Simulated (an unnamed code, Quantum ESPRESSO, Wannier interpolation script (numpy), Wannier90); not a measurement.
# FeNi: Hall response at cheaper and tighter settings, part 2 of 2

Cheaper and tighter settings are run for FeNi. Which results move, and what do they cost?

unnamed code; PBE, plane waves, spinors with spin–orbit coupling; Wannier interpolation.

So far. Step 10 (Berry-phase sums): On the meshes from coarse to fine the spin Hall component z:xy at 300 K reads 99, 113 and 113 (hbar/e) S/cm. The last step changes it by under 1 %.

### 11. Trends

```
                                run  Hall conductivity along the spin axis (S/cm)  spin Hall conductivity ((hbar/e) S/cm)  miss along the path near the Fermi energy, r.m.s. (eV)
   930 eV, SCF 7×7×5, Wannier 5×5×3                                          -155                                     111                                                  0.0238
  1070 eV, SCF 8×8×6, Wannier 5×5×4                                          -147                                     116                                                  0.0143
1330 eV, SCF 10×10×8, Wannier 7×7×5                                          -149                                     113                                                 0.00587
```

The runs together. Anomalous Hall conductivity against shift of the Fermi energy, zero at the neutral filling:

```
shift of the Fermi energy (eV)  930 eV, SCF 7×7×5, Wannier 5×5×3 (S/cm)  1070 eV, SCF 8×8×6, Wannier 5×5×4 (S/cm)  1330 eV, SCF 10×10×8, Wannier 7×7×5 (S/cm)
                         -1.50                                      285                                       -22                                       -23.4
                         -1.40                                      857                                       632                                         570
                         -1.35                                      606                                       599                                         424
                         -1.25                                       32                                       181                                        -238
                         -1.20                                     -521                                      -381                                        -725
                         -1.10                                    -2880                                     -2419                                       -2571
                         -1.00                                    -2995                                     -3051                                       -2740
                         -0.95                                    -2612                                     -2737                                       -2533
                         -0.85                                    -2146                                     -2337                                       -2306
                         -0.75                                     -986                                     -1034                                        -978
                         -0.70                                     -688                                      -754                                        -794
                         -0.60                                     -768                                      -747                                        -748
                         -0.55                                     -796                                      -779                                        -780
                         -0.45                                     -761                                      -748                                        -800
                         -0.35                                     -520                                      -489                                        -528
                         -0.30                                     -392                                      -385                                        -422
                         -0.20                                     -271                                      -274                                        -233
                         -0.10                                     -184                                      -202                                        -199
                         -0.05                                     -165                                      -168                                        -178
                          0.00                                     -155                                      -147                                        -149
                          0.05                                     -142                                      -134                                        -118
                          0.10                                     -114                                      -114                                        -112
                          0.20                                    -86.3                                     -78.8                                        -103
                          0.30                                    -57.6                                     -55.8                                         -56
                          0.35                                    -21.1                                     -14.8                                         -27
                          0.45                                      110                                       131                                         110
                          0.55                                      354                                       311                                         361
                          0.60                                      423                                       360                                         362
                          0.70                                      570                                       512                                         420
                          0.75                                      556                                       557                                         498
                          0.85                                      255                                       315                                         271
                          0.95                                    -18.4                                       2.6                                       -54.6
                          1.00                                     -202                                      -170                                        -166
                          1.10                                      207                                       228                                         326
                          1.20                                      494                                       483                                         567
                          1.25                                      312                                       324                                         304
                          1.35                                     -119                                      -198                                        -196
                          1.40                                     -236                                      -324                                        -154
                          1.50                                    -98.8                                      -3.6                                         176
```

### 12. What came out

| Quantity | Value |
| --- | --- |
| Hall conductivity along the spin axis, 930 eV, SCF 7×7×5, Wannier 5×5×3 | -155 S/cm |
| Hall conductivity along the spin axis, 1070 eV, SCF 8×8×6, Wannier 5×5×4 | -147 S/cm |
| Hall conductivity along the spin axis, 1330 eV, SCF 10×10×8, Wannier 7×7×5 | -149 S/cm |

**Reading.** From the first to the last of the runs compared the Hall conductivity along the spin axis goes from -155 to -149 S/cm; the last two runs differ by about 2, less than the last mesh step of their own sums (14), so at the Fermi energy no effect of these settings is shown. In doubt for 1070 eV, SCF 8×8×6, Wannier 5×5×4: the spin Hall value (on the coarsest mesh the averaging over the point group removed a part that isn't small against it). In doubt for 1330 eV, SCF 10×10×8, Wannier 7×7×5: the spin Hall value (on the coarsest mesh the averaging over the point group removed a part that isn't small against it). The key l_leaves_out is set in some of the runs alone, so the orbital Hall values in their logs rest on different operators. The spin Hall value goes 111 → 116? → 113? (? marks a value in doubt). Even the last cutoff lies under the one recommended for the potentials. The net moment goes 3.34 → 3.40 → 3.37 μB, and the miss along the path 24 → 14 → 5.9 meV. Only the intrinsic part is computed; wherever there are carriers, scattering adds side-jump and skew parts of either sign. The typed magnetic state was kept; it was not shown to be the lowest, and a real sample may order otherwise.

Wall times in the study that this comes from, which may hold more runs than are used here (PBE, spin-orbit, FeNi, 2 atoms), all on 4 threads of Intel Xeon 6975P-C (Granite Rapids), shared host:

| program | run | k-mesh | cutoff | wall time |
| --- | --- | --- | --- | --- |
| unnamed code | SCF and Wannier overlaps, from a saved state | 7×7×5 | 930 eV | 32 s |
| Wannier interpolation script | sums over meshes up to 105×105×63 | 5×5×3 | 930 eV | 1.7 min |
| Wannier interpolation script | sums over meshes up to 95×95×76 | 5×5×4 | 1070 eV | 99 s |
| Wannier interpolation script | sums over meshes up to 98×98×70 | 7×7×5 | 1330 eV | 2 min |

Each time is that of one step. Some steps read the files of earlier runs, which need not all be listed here.

[Logs and program files are shortened in this print: banners, set-up blocks, solver, clock and traceback lines can be left out without a mark of their own.]

[Logs are printed without paths, hosts, clocks, repeated set-up lines and the standing remarks that a program may print on its own settings, such as how far it seeks lower states.]

[Hosts, paths, dates, database ids (printed as entryN), source tags and the programs' standing remarks are cut or masked in the printed files.]

[Where a cell is said to come from a database of computed structures, the database is the Materials Project.]

[Lattice constants of own cells that a recipe calls measured were typed without a cited source.]

[This study's Quantum ESPRESSO runs used version 7.5.]
